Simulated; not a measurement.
## The vacancy V_Ca in CaO (Fm-3m) at charge 0

Wanted: the geometry of V_Ca at charge 0 in CaO (Fm-3m), and the states that it brings. We take a cell of 54 host atoms with 1 Ca taken out.

Method: plane-wave PAW DFT, r2SCAN; relaxation and single points of a defect supercell.

## (1) The starting structure

The cell holds 53 atoms: 26 Ca and 27 O. Its edges and angles: a = 10.325 Å, b = 10.325 Å, c = 10.325 Å, α = 60.0°, β = 60.0°, γ = 60.0°. It derives from CaO (space group Fm-3m). Nearest the centre at fractional (0.667, 0.667, 0.333): O28 at 2.43 Å, O32 at 2.43 Å, O44 at 2.43 Å, O34 at 2.43 Å, O50 at 2.43 Å, O46 at 2.43 Å, Ca45 at 3.44 Å, Ca47 at 3.44 Å.

The host's dielectric constants go in as inputs: 3.85 for the electrons alone, 16.67 with the ions, computed on the host (DFPT, PBEsol, on the r2SCAN cell), and a cell off the functional's own equilibrium shifts the ionic part.

The relaxed host is scaled by +1.5 % along all axes; the dielectric constants are those of the unstrained host.

The cell's shortest repeat is 10.3 Å.

The run is spin-polarised, with the moment locked to 2 μB.

## (2) Relaxation, r2SCAN

Each atom starts 0.05 Å or so off its site in a random direction: a symmetric start keeps its symmetry, and would miss off-centre moves and Jahn–Teller distortions. Forces are taken at one point at (¼, ¼, ¼). The moment is locked at 2 μB to get this spin state; other moments, where tried, are runs of their own.

Contents of q0_M2.relax/input.yaml:

```yaml
crystal:
  lattice:
    - [0.0, 7.30097332, 7.30097332]
    - [7.30097332, 0.0, 7.30097332]
    - [7.30097332, 7.30097332, 0.0]
  atoms:
    - { symbol: Ca, position: [0.0, 0.0, 0.0] }
    - { symbol: O, position: [0.16666667, 0.16666667, 0.16666667] }
    - { symbol: Ca, position: [0.0, 0.0, 0.33333333] }
    - { symbol: O, position: [0.16666667, 0.16666667, 0.5] }
    - { symbol: Ca, position: [0.0, 0.0, 0.66666667] }
    - { symbol: O, position: [0.16666667, 0.16666667, 0.83333333] }
    - { symbol: Ca, position: [0.0, 0.33333333, 0.0] }
    - { symbol: O, position: [0.16666667, 0.5, 0.16666667] }
    - { symbol: Ca, position: [0.0, 0.33333333, 0.33333333] }
    - { symbol: O, position: [0.16666667, 0.5, 0.5] }
    - { symbol: Ca, position: [0.0, 0.33333333, 0.66666667] }
    - { symbol: O, position: [0.16666667, 0.5, 0.83333333] }
    - { symbol: Ca, position: [0.0, 0.66666667, 0.0] }
    - { symbol: O, position: [0.16666667, 0.83333333, 0.16666667] }
    - { symbol: Ca, position: [0.0, 0.66666667, 0.33333333] }
    - { symbol: O, position: [0.16666667, 0.83333333, 0.5] }
    - { symbol: Ca, position: [0.0, 0.66666667, 0.66666667] }
    - { symbol: O, position: [0.16666667, 0.83333333, 0.83333333] }
    - { symbol: Ca, position: [0.33333333, 0.0, 0.0] }
    - { symbol: O, position: [0.5, 0.16666667, 0.16666667] }
    - { symbol: Ca, position: [0.33333333, 0.0, 0.33333333] }
    - { symbol: O, position: [0.5, 0.16666667, 0.5] }
    - { symbol: Ca, position: [0.33333333, 0.0, 0.66666667] }
    - { symbol: O, position: [0.5, 0.16666667, 0.83333333] }
    - { symbol: Ca, position: [0.33333333, 0.33333333, 0.0] }
    - { symbol: O, position: [0.5, 0.5, 0.16666667] }
    - { symbol: Ca, position: [0.33333333, 0.33333333, 0.33333333] }
    - { symbol: O, position: [0.5, 0.5, 0.5] }
    - { symbol: Ca, position: [0.33333333, 0.33333333, 0.66666667] }
    - { symbol: O, position: [0.5, 0.5, 0.83333333] }
    - { symbol: Ca, position: [0.33333333, 0.66666667, 0.0] }
    - { symbol: O, position: [0.5, 0.83333333, 0.16666667] }
    - { symbol: Ca, position: [0.33333333, 0.66666667, 0.33333333] }
    - { symbol: O, position: [0.5, 0.83333333, 0.5] }
    - { symbol: Ca, position: [0.33333333, 0.66666667, 0.66666667] }
    - { symbol: O, position: [0.5, 0.83333333, 0.83333333] }
    - { symbol: Ca, position: [0.66666667, 0.0, 0.0] }
    - { symbol: O, position: [0.83333333, 0.16666667, 0.16666667] }
    - { symbol: Ca, position: [0.66666667, 0.0, 0.33333333] }
    - { symbol: O, position: [0.83333333, 0.16666667, 0.5] }
    - { symbol: Ca, position: [0.66666667, 0.0, 0.66666667] }
    - { symbol: O, position: [0.83333333, 0.16666667, 0.83333333] }
    - { symbol: Ca, position: [0.66666667, 0.33333333, 0.0] }
    - { symbol: O, position: [0.83333333, 0.5, 0.16666667] }
    - { symbol: Ca, position: [0.66666667, 0.33333333, 0.33333333] }
    - { symbol: O, position: [0.83333333, 0.5, 0.5] }
    - { symbol: Ca, position: [0.66666667, 0.33333333, 0.66666667] }
    - { symbol: O, position: [0.83333333, 0.5, 0.83333333] }
    - { symbol: Ca, position: [0.66666667, 0.66666667, 0.0] }
    - { symbol: O, position: [0.83333333, 0.83333333, 0.16666667] }
    - { symbol: O, position: [0.83333333, 0.83333333, 0.5] }
    - { symbol: Ca, position: [0.66666667, 0.66666667, 0.66666667] }
    - { symbol: O, position: [0.83333333, 0.83333333, 0.83333333] }
  host:
    repeats: [3, 3, 3]
    atoms:
      - { symbol: Ca, position: [0.0, 0.0, 0.0] }
      - { symbol: O, position: [0.5, 0.5, 0.5] }
basis:
  ecutwfc: 500
  xc_grid: 2
hamiltonian:
  xc: r2scan
  pseudopotentials: { kind: paw, paw: { folder: soft_1 } }
kpoints:
  mp_grid: { grid: [1, 1, 1], shift: [0.25, 0.25, 0.25] }
magnetization:
  spin_polarized: true
  initial_magnetization: 2
  spin_locking: { lock_magnetization: hard }
scf:
  occupations: { method: fixed }
  max_iter: 80
output:
  forces: true
  charged_corrections:
    epsilon: 3.85
    static_epsilon: 16.67
    defect_position: [0.666667, 0.666667, 0.333333]
relax:
  f_tol: 0.02
  max_steps: 80
  random_displacement: { amplitude: 0.05, seed: 1121 }
checkpoint:
  write: "../q0_M2.relax.run"
  compress: false
  write_wavefunctions: true
  write_every: 100000
```

Started as:

```sh
$ dft run input.yaml --threads 4 --pin off --max-ram 15073MiB --backend cpu --events-out ev --progress --plain --runs-dir out
```

Numbers of over 12 decimals in the logs are rounded to 6 here.

The program printed:

```text
[... repeated set-up lines and file paths are left out, and long positions are rounded to six places ...]
Warning: This run holds its total moment fixed (magnetization.spin_locking.lock_magnetization: hard) and mixes its density by anderson or broyden (scf.mixing.algorithm, typed or taken by auto). [...]
Engine: dft, aarch64-unknown-linux-gnu
Pseudopotentials: kind: paw
Pseudopotential: Ca, paw, valence charge 10, recommended cutoff 500 eV (meta_gga), soft_1/Ca.paw
Pseudopotential: O, paw, valence charge 6, recommended cutoff 500 eV (meta_gga), soft_1/O.paw
Functional definition: r2SCAN
  parameter k0 = 0.174
  parameter k1 = 0.065
  parameter a1 = 4.9479
  exchange = r2scan_x(k0 = k0, k1 = k1, a1 = a1)
  correlation = r2scan_c
Crystal: 53 atoms, lattice volume = 778.345 Å³
Basis set: ecut = 500 eV, 19795 PW (Γ), exchange–correlation on 160×160×160 points (8 copies of the dense FFT grid, shifted against one another)
Bands: 265, of which v1, the nominal top of the filled ones, is band 211 counted from 1 (210 counted from 0)
Symmetry: 1 space group operations
k-points: 1
Non-local potential: Ca, projectors of the file, l = 0: 3, l = 1: 2, l = 2: 2
Non-local potential: O, projectors of the file, l = 0: 2, l = 1: 2, l = 2: 1
PAW form: soft (Blöchl's): semilocal exchange-correlation on the pseudo side does not see the compensation charge
PAW frozen core: Ca, regenerated for the run's functional (the file was generated under x = pbe(κ = 0.804, μ = 0.219515), c = pbe(β = 0.066725))
PAW frozen core: O, regenerated for the run's functional (the file was generated under x = pbe(κ = 0.804, μ = 0.219515), c = pbe(β = 0.066725))
PAW one-centre angular grid: Ca, 302 points (default); XC on 160 Gauss nodes
PAW one-centre angular grid: O, 302 points (default); XC on 160 Gauss nodes
Initial density: superposition of atomic densities (chi_scale 0.1, normalization cell, long waves kept (reshape's long-wave potential 0.31 eV rms))
Starting moments: Σ|m| = 2 μB on 53 of 53 sites
Initial wavefunctions: pseudopotential atomic-orbital guess
Functional: x = r2scan, c = r2scan; τ floored in thin density (d = 2e-4 eV/Å³)
SCF iter   1: F=—  HF=-62815.988491 eV  |F-HF|=—  |Δ(HF+E_count)|=         —  Δρ=5.26e-2 (↑4.43e-2 ↓5.26e-2)  dr2=7.34e1  dr2_τ=4.14e-1  dr2_m=6.64e-1  M=2.000 μB ∫|m|=2.160 μB  β_m=1.20  ethr=3.10e-3  ⟨swp⟩=8.0  Hψ=2209  notcnv=0  defer=106
preconditioner: auto → Resta (q_TF=auto, 2.464 Å⁻¹)  ε∞=3.0  [insulator: Δε(μ)=0.212 eV  Ē_g=17.991 eV  n_scr=180 (ndim 8)  ℏωp=25.6 eV  f_vac=0.002  ε∞_Penn≈3.0]
spin=Collinear: Resta preconditioning applied to the charge; magnetization (m = ρ↑ − ρ↓) channel mixes plain (no charge-response kernel on spin).
SCF iter   2: F=—  HF=-62806.652504 eV  |F-HF|=—  |Δ(HF+E_count)|=    9.34e0  Δρ=1.94e-2 (↑1.88e-2 ↓1.94e-2)  dr2=1.26e1  dr2_τ=2.88e-1  dr2_m=8.24e-2  M=2.000 μB ∫|m|=2.312 μB  β_m=1.20  ethr=3.10e-3  ⟨swp⟩=6.5  Hψ=1509  notcnv=0  defer=103  κ⁻¹=1.0e0(r=1)
SCF iter   3: F=—  HF=-62806.178124 eV  |F-HF|=—  |Δ(HF+E_count)|=   4.74e-1  Δρ=1.92e-2 (↑1.22e-2 ↓1.92e-2)  dr2=8.44e0  dr2_τ=8.88e-2  dr2_m=3.61e-1  M=2.000 μB ∫|m|=2.399 μB  β_m=1.20  ethr=2.99e-3  ⟨swp⟩=2.0  Hψ=575  notcnv=0  defer=103  κ⁻¹=7.4e-2(r=2)
SCF iter   4: F=—  HF=-62806.472436 eV  |F-HF|=—  |Δ(HF+E_count)|=   2.94e-1  Δρ=1.41e-2 (↑1.02e-2 ↓1.41e-2)  dr2=4.31e0  dr2_τ=7.02e-2  dr2_m=2.65e-1  M=2.000 μB ∫|m|=2.359 μB  β_m=1.20  ethr=2.00e-3  ⟨swp⟩=2.0  Hψ=629  notcnv=0  defer=103  κ⁻¹=4.6e-2(r=3)
SCF iter   5: F=—  HF=-62807.194839 eV  |F-HF|=—  |Δ(HF+E_count)|=   7.22e-1  Δρ=2.07e-2 (↑6.29e-3 ↓2.07e-2)  dr2=5.82e0  dr2_τ=9.88e-2  dr2_m=7.20e-1  M=2.000 μB ∫|m|=2.483 μB  β_m=1.20  ethr=1.02e-3  ⟨swp⟩=2.0  Hψ=605  notcnv=0  defer=103  κ⁻¹=2.8e-2(r=4)
SCF iter   6: F=—  HF=-62807.334199 eV  |F-HF|=—  |Δ(HF+E_count)|=   1.39e-1  Δρ=1.47e-2 (↑3.59e-3 ↓1.47e-2)  dr2=2.83e0  dr2_τ=4.30e-2  dr2_m=3.61e-1  M=2.000 μB ∫|m|=2.423 μB  β_m=1.20  ethr=1.02e-3  ⟨swp⟩=2.0  Hψ=574  notcnv=0  defer=103  κ⁻¹=5.1e-3(r=5)
SCF iter   7: F=—  HF=-62807.328963 eV  |F-HF|=—  |Δ(HF+E_count)|=   5.24e-3  Δρ=9.80e-3 (↑2.46e-3 ↓9.80e-3)  dr2=1.23e0  dr2_τ=2.07e-2  dr2_m=1.62e-1  M=2.000 μB ∫|m|=2.386 μB  β_m=1.20  ethr=6.71e-4  ⟨swp⟩=2.0  Hψ=512  notcnv=0  defer=104  κ⁻¹=3.4e-3(r=6)
SCF iter   8: F=—  HF=-62807.328110 eV  |F-HF|=—  |Δ(HF+E_count)|=   8.53e-4  Δρ=6.96e-3 (↑1.96e-3 ↓6.96e-3)  dr2=6.16e-1  dr2_τ=1.03e-2  dr2_m=7.99e-2  M=2.000 μB ∫|m|=2.368 μB  β_m=1.20  ethr=2.92e-4  ⟨swp⟩=2.0  Hψ=490  notcnv=0  defer=104  κ⁻¹=9.4e-4(r=7)
SCF iter   9: F=—  HF=-62807.330608 eV  |F-HF|=—  |Δ(HF+E_count)|=   2.50e-3  Δρ=4.22e-3 (↑1.36e-3 ↓4.22e-3)  dr2=2.31e-1  dr2_τ=3.72e-3  dr2_m=2.84e-2  M=2.000 μB ∫|m|=2.367 μB  β_m=1.20  ethr=1.46e-4  ⟨swp⟩=2.0  Hψ=559  notcnv=0  defer=104  κ⁻¹=4.4e-4(r=8)
SCF iter  10: F=—  HF=-62807.330480 eV  |F-HF|=—  |Δ(HF+E_count)|=   1.28e-4  Δρ=2.23e-3 (↑9.60e-4 ↓2.23e-3)  dr2=6.52e-2  dr2_τ=1.37e-3  dr2_m=7.82e-3  M=2.000 μB ∫|m|=2.367 μB  β_m=1.20  ethr=5.47e-5  ⟨swp⟩=3.0  Hψ=544  notcnv=0  defer=104  κ⁻¹=1.3e-3(r=8)
SCF iter  11: F=—  HF=-62807.335855 eV  |F-HF|=—  |Δ(HF+E_count)|=   5.38e-3  Δρ=2.40e-3 (↑5.52e-4 ↓2.40e-3)  dr2=6.90e-2  dr2_τ=1.20e-3  dr2_m=9.88e-3  M=2.000 μB ∫|m|=2.367 μB  β_m=1.20  ethr=1.55e-5  ⟨swp⟩=3.5  Hψ=699  notcnv=0  defer=104  κ⁻¹=8.8e-4(r=8)
SCF iter  12: F=—  HF=-62807.335196 eV  |F-HF|=—  |Δ(HF+E_count)|=   6.60e-4  Δρ=9.61e-4 (↑4.21e-4 ↓9.61e-4)  dr2=1.26e-2  dr2_τ=2.16e-4  dr2_m=1.30e-3  M=2.000 μB ∫|m|=2.365 μB  β_m=1.20  ethr=1.55e-5  ⟨swp⟩=2.0  Hψ=437  notcnv=0  defer=104  κ⁻¹=1.9e-4(r=8)
SCF iter  13: F=—  HF=-62807.336950 eV  |F-HF|=—  |Δ(HF+E_count)|=   1.75e-3  Δρ=1.49e-3 (↑1.99e-4 ↓1.49e-3)  dr2=2.75e-2  dr2_τ=4.43e-4  dr2_m=3.88e-3  M=2.000 μB ∫|m|=2.364 μB  β_m=1.20  ethr=2.99e-6  ⟨swp⟩=2.0  Hψ=629  notcnv=0  defer=104  κ⁻¹=9.4e-5(r=8)
SCF iter  14: F=—  HF=-62807.336547 eV  |F-HF|=—  |Δ(HF+E_count)|=   4.03e-4  Δρ=7.64e-4 (↑1.71e-4 ↓7.64e-4)  dr2=7.58e-3  dr2_τ=1.23e-4  dr2_m=9.70e-4  M=2.000 μB ∫|m|=2.364 μB  β_m=1.20  ethr=2.99e-6  ⟨swp⟩=2.0  Hψ=480  notcnv=0  defer=104  κ⁻¹=6.2e-5(r=8)
SCF iter  15: F=—  HF=-62807.338143 eV  |F-HF|=—  |Δ(HF+E_count)|=   1.60e-3  Δρ=3.70e-4 (↑1.08e-4 ↓3.70e-4)  dr2=1.80e-3  dr2_τ=2.94e-5  dr2_m=2.21e-4  M=2.000 μB ∫|m|=2.363 μB  β_m=1.20  ethr=1.80e-6  ⟨swp⟩=2.0  Hψ=544  notcnv=0  defer=104  κ⁻¹=2.1e-5(r=8)
SCF iter  16: F=—  HF=-62807.338241 eV  |F-HF|=—  |Δ(HF+E_count)|=   9.87e-5  Δρ=2.43e-4 (↑6.43e-5 ↓2.43e-4)  dr2=7.76e-4  dr2_τ=1.24e-5  dr2_m=9.71e-5  M=2.000 μB ∫|m|=2.363 μB  β_m=1.20  ethr=4.26e-7  ⟨swp⟩=2.0  Hψ=520  notcnv=0  defer=104  κ⁻¹=4.9e-5(r=8)
[...]
SCF iter  20: F=—  HF=-62807.338285 eV  |F-HF|=—  |Δ(HF+E_count)|=   1.67e-6  Δρ=2.57e-5 (↑6.79e-6 ↓2.57e-5)  dr2=8.05e-6  dr2_τ=1.51e-7  dr2_m=1.10e-6  M=2.000 μB ∫|m|=2.362 μB  β_m=1.20  ethr=1.53e-9  ⟨swp⟩=3.0  Hψ=1151  notcnv=0  κ⁻¹=1.4e-5(r=8)
SCF iter  21: F=-62807.338285 eV  HF=-62807.338286 eV  |F-HF|=2.24e-8  |Δ(HF+E_count)|=   3.52e-7  Δρ=4.75e-6 (↑2.66e-6 ↓4.75e-6)  dr2=3.15e-7  dr2_τ=6.28e-9  dr2_m=2.85e-8  M=2.000 μB ∫|m|=2.363 μB  ethr=1.53e-9  ⟨swp⟩=3.0  Hψ=1005  notcnv=0
SCF 1 converged in 21 iterations: F = -62807.338285 eV  dr2 = 3.15e-7
  greatest PAW one-centre occupation: 0.995 electrons in one spin orbital (limit 2), on the Ca atom at site 38 (counted from 0), in its partial waves of l = 0
relax step   1: F+E_penalty+E_count = -62807.33828548 eV  Δ(F+E_penalty+E_count) = +0.000e0 eV  max|allowed force component| = 1.631e0 eV/Å  Δτ_max = 0.0000 Å  (21 SCF iters, dr2 threshold 1.00e-5 eV, accepted)
[... the SCF cycles and remarks between the steps are left out from here to the last step ...]
relax step   2: F+E_penalty+E_count = -62808.77425762 eV  Δ(F+E_penalty+E_count) = -1.436e0 eV  max|allowed force component| = 4.266e-1 eV/Å  Δτ_max = 0.1949 Å  (12 SCF iters, dr2 threshold 1.00e-4 eV, accepted)
relax step   3: F+E_penalty+E_count = -62808.93575201 eV  Δ(F+E_penalty+E_count) = -1.615e-1 eV  max|allowed force component| = 8.716e-2 eV/Å  Δτ_max = 0.0802 Å  (13 SCF iters, dr2 threshold 1.14e-5 eV, accepted)
relax step   4: F+E_penalty+E_count = -62808.94100779 eV  Δ(F+E_penalty+E_count) = -5.256e-3 eV  max|allowed force component| = 1.418e-2 eV/Å  Δτ_max = 0.0123 Å  (12 SCF iters, dr2 threshold 4.75e-7 eV, accepted)
iter 1 solved again at ethr=1.34e-11 eV; its pass at ethr=3.10e-3 eV (dr2=5.64e-8 eV) is discarded
SCF iter   1: F=—  HF=-62808.941008 eV  |F-HF|=—  |Δ(HF+E_count)|=         —  Δρ=2.03e-6 (↑1.93e-6 ↓2.03e-6)  dr2=5.64e-8  dr2_τ=2.19e-9  dr2_m=2.10e-9  M=2.000 μB ∫|m|=2.433 μB  β_m=1.20  ethr=1.34e-11  ⟨swp⟩=1.0  Hψ=1334  notcnv=0  defer=96
SCF iter   2: F=-62808.941008 eV  HF=-62808.941008 eV  |F-HF|=2.13e-8  |Δ(HF+E_count)|=   1.39e-8  Δρ=1.45e-6 (↑1.35e-6 ↓1.45e-6)  dr2=2.61e-8  dr2_τ=1.10e-9  dr2_m=6.55e-10  M=2.000 μB ∫|m|=2.433 μB  ethr=1.34e-11  ⟨swp⟩=1.0  Hψ=1087  notcnv=0
SCF 5 converged in 2 iterations: F = -62808.941008 eV  dr2 = 2.61e-8
relax step   5: F+E_penalty+E_count = -62808.94100780 eV  Δ(F+E_penalty+E_count) = -1.356e-8 eV  max|allowed force component| = 1.417e-2 eV/Å  Δτ_max = 0.0000 Å  (2 SCF iters, accepted)
NSCF: frozen V_eff on 1 k-points
the search or the solves at the SCF's close may have found levels that the self-consistency loop had missed (the run counts none). By its estimate they hold under 1e-12 electrons; where the run keeps them, the occupations were computed again with them
the band table was solved once a step of the walk had ended and its energy, with any forces and stress, was formed, with the checks that follow a solve (2492 applications of the Hamiltonian). They found nothing against the state; [...]
iter 1 solved again at ethr=6.23e-12 eV; its pass at ethr=3.10e-3 eV (dr2=2.63e-8 eV) is discarded
SCF iter   1: F=—  HF=-62808.941008 eV  |F-HF|=—  |Δ(HF+E_count)|=         —  Δρ=1.45e-6 (↑1.35e-6 ↓1.45e-6)  dr2=2.61e-8  dr2_τ=1.10e-9  dr2_m=6.52e-10  M=2.000 μB ∫|m|=2.433 μB  β_m=1.20  ethr=6.23e-12  ⟨swp⟩=1.0  Hψ=1472  notcnv=0
SCF iter   2: F=-62808.941008 eV  HF=-62808.941008 eV  |F-HF|=1.30e-8  |Δ(HF+E_count)|=   1.02e-8  Δρ=1.08e-6 (↑1.01e-6 ↓1.08e-6)  dr2=1.59e-8  dr2_τ=5.61e-10  dr2_m=9.59e-11  M=2.000 μB ∫|m|=2.433 μB  ethr=6.20e-12  ⟨swp⟩=2.0  Hψ=908  notcnv=0
SCF 6 converged in 2 iterations: F = -62808.941008 eV  dr2 = 1.59e-8
NSCF: frozen V_eff on 1 k-points
the band table was solved once a step of the walk had ended and its energy, with any forces and stress, was formed, with the checks that follow a solve (1790 applications of the Hamiltonian). They found nothing against the state; [...]
SCF converged after 2 iterations
Stability not checked: this state was not tested for a lower state beside it, because the mixer in use, unlike msr1, does not test its closes by its own steps (another_mixer; see scf.mixing.algorithm and scf.lower_state_search)
Magnetization: 2.0000 μB (212.0000 up, 210.0000 down)
Absolute magnetization: 2.4368 μB (∫|ρ↑−ρ↓|, with the PAW one-centre terms)
Spin contamination: 0.0086 ħ² per cell (⟨S²⟩ above its minimum at these occupations)
Per-site moments (μB) at R_I (Å): [(-0.000879256, 0.930589), (0.058033, 1.002516), (-0.00158122, 1.002516), [... 50 left out ...]
Free energy (F): -62808.941008 eV
Harris-Foulkes:  -62808.941008 eV  (|F-HF|=1.30e-8)
Internal energy: -62808.941008 eV  (E = F + TS)
E sigma→0 (E₀):  -62808.941008 eV
Fermi energy:    6.393111 (↑ 6.349704, ↓ 6.393111) eV
--- Per-component energies (eV) ---
  E_band       = -3337.713390
  E_kinetic    = 11217.607720
  E_local      = -25174.961786  (includes V_loc(G=0)·N_el)
  E_nonlocal   = 3721.997118
  E_hartree    = 8470.673876
  E_xc         = -5259.787751
  E_vxc        = -7494.322336  (∫ρ·V_xc dr)
  E_paw        = -27088.530511  (= ΣΔE_a)
  E_vpaw       = -3013.559847  (= ΣTr[D̂ρ^β])
  E_aug_tail   = 0.006548  (compensation charges beyond the density's cutoff)
  E_vtau       = 464.172098  (kinetic-family band-sum trace: ∫τ·v_τ [+ j·A + Jᵃ·Aᵃ] dr)
  E_ewald      = -28689.346507
  E_core_change = -6.599714  (= ΣΔE_core)
  E_smearing   = -0.000000  (= −TS)
  E_closure    = -0.000000  (closes the sum)
  Σ components = -62808.941008   (vs F -62808.941008, Δ=0.00e0)
--- Forces (eV/Å), atoms counted from 1 ---
  atom   1  Ca    -0.00377078    -0.00333282    -0.00787093
  atom   2  O     -0.00133640     0.00008440     0.00296521
  [... 25 atoms left out ...]
  atom  28  O     -0.00041395     0.00065936     0.00036464
  [... 3 atoms left out ...]
  atom  32  O     -0.00054468     0.00180263     0.00043694
  atom  33  Ca     0.00719129     0.00079181     0.00409413
  atom  34  O      0.00060913    -0.00299819     0.00144628
  atom  35  Ca    -0.00017140    -0.00180393     0.00580778
  [... 8 atoms left out ...]
  atom  44  O      0.00097911    -0.00069372    -0.00407196
  atom  45  Ca     0.00011033     0.00800040     0.00754696
  atom  46  O      0.00034374    -0.00051029    -0.00140952
  atom  47  Ca    -0.00275348     0.00148333     0.00774881
  [... 2 atoms left out ...]
  atom  50  O     -0.00058963     0.00139922    -0.00149661
  [... 3 atoms left out ...]
  max |Σ_I F_I| component: 3.33e-2 eV/Å
--- Band table (eV) ---
  k-point 0 ↑: bands = ["-32.6969", "-32.6742", "-32.6549", "-32.6533", [... 257 left out ...] "14.7430", "14.7431", "14.7652", "14.7656"]
  k-point 0 ↓: bands = ["-32.7002", "-32.6768", "-32.6579", "-32.6565", [... 257 left out ...] "14.7579", "14.7580", "14.7755", "14.7757"]
--- Relaxed structure (5 steps of the walk, 5 accepted, 0 SCFs on fresh bases) ---
  F+E_penalty+E_count = -62808.94100780 eV   max|allowed force component| = 1.417e-2 eV/Å
  atoms:
    - { symbol: Ca, position: [0.001117, 0.001012, -0.001397] }
    - { symbol: O, position: [0.166527, 0.166441, 0.165941] }
    [... 25 atoms left out ...]
    - { symbol: O, position: [0.486558, 0.486454, 0.512916] }
    [... 3 atoms left out ...]
    - { symbol: O, position: [0.486501, 0.846618, 0.152780] }
    - { symbol: Ca, position: [0.338172, 0.666507, 0.332891] }
    - { symbol: O, position: [0.486508, 0.846440, 0.512896] }
    - { symbol: Ca, position: [0.338313, 0.666403, 0.661120] }
    [... 8 atoms left out ...]
    - { symbol: O, position: [0.846767, 0.486454, 0.152748] }
    - { symbol: Ca, position: [0.666584, 0.338031, 0.332938] }
    - { symbol: O, position: [0.846660, 0.486366, 0.512838] }
    - { symbol: Ca, position: [0.666495, 0.338191, 0.661156] }
    [... 2 atoms left out ...]
    - { symbol: O, position: [0.846588, 0.846545, 0.152702] }
    [... 3 atoms left out ...]
```

Elapsed: 3.5 min, on 4 threads of Arm Neoverse V2, shared host; peak memory 3.3 GiB; 14 min of CPU time.

The steps of the relaxation:

```tsv
step	energy less that of the first step (eV)	largest force component (eV/Å)
1	0.0000	1.6306
2	-1.4360	0.4266
3	-1.5975	0.0872
4	-1.6027	0.0142
5	-1.6027	0.0142
```

The atoms that moved most (Å, from the sites as typed, ahead of the random displacement, the mean shift of all atoms taken out):

```tsv
atom	dx	dy	dz	length
O32	0.001	-0.196	0.000	0.196
O28	0.001	0.000	-0.195	0.195
O44	-0.195	0.001	0.001	0.195
O46	-0.001	0.195	-0.001	0.195
O34	0.195	0.000	-0.001	0.195
O50	0.000	-0.001	0.195	0.195
Ca35	-0.037	0.000	0.036	0.052
Ca21	-0.037	0.036	0.000	0.052
```

The largest force component ends at 0.0142 eV/Å, within the tolerance of 0.02 eV/Å. The energy fell by 1.60 eV, counted from the randomly displaced start.

Neighbours of the ideal centre at the end:

```tsv
atom	distance (Å)
O34	2.624
O46	2.625
O50	2.627
O28	2.631
O32	2.634
O44	2.634
Ca52	3.386
Ca35	3.387
Ca47	3.388
Ca39	3.388
Ca15	3.389
Ca21	3.389
Ca9	3.391
Ca37	3.392
Ca13	3.393
Ca33	3.395
```

(Part 1 of 2 ends here.)

[Logs are printed without paths, hosts, clocks, repeated set-up lines and the standing remarks that a program may print on its own settings, such as how far it seeks lower states.]

[Hosts, paths, dates, database ids (printed as entryN), source tags and the programs' standing remarks are cut or masked in the printed files.]

[A defect's name tells the site on which it was built; relaxed atoms can leave that site.]

[For some hosts the program warned that the k-mesh of the response run may be too coarse for force constants and the static dielectric constant; such warnings are not shown here.]
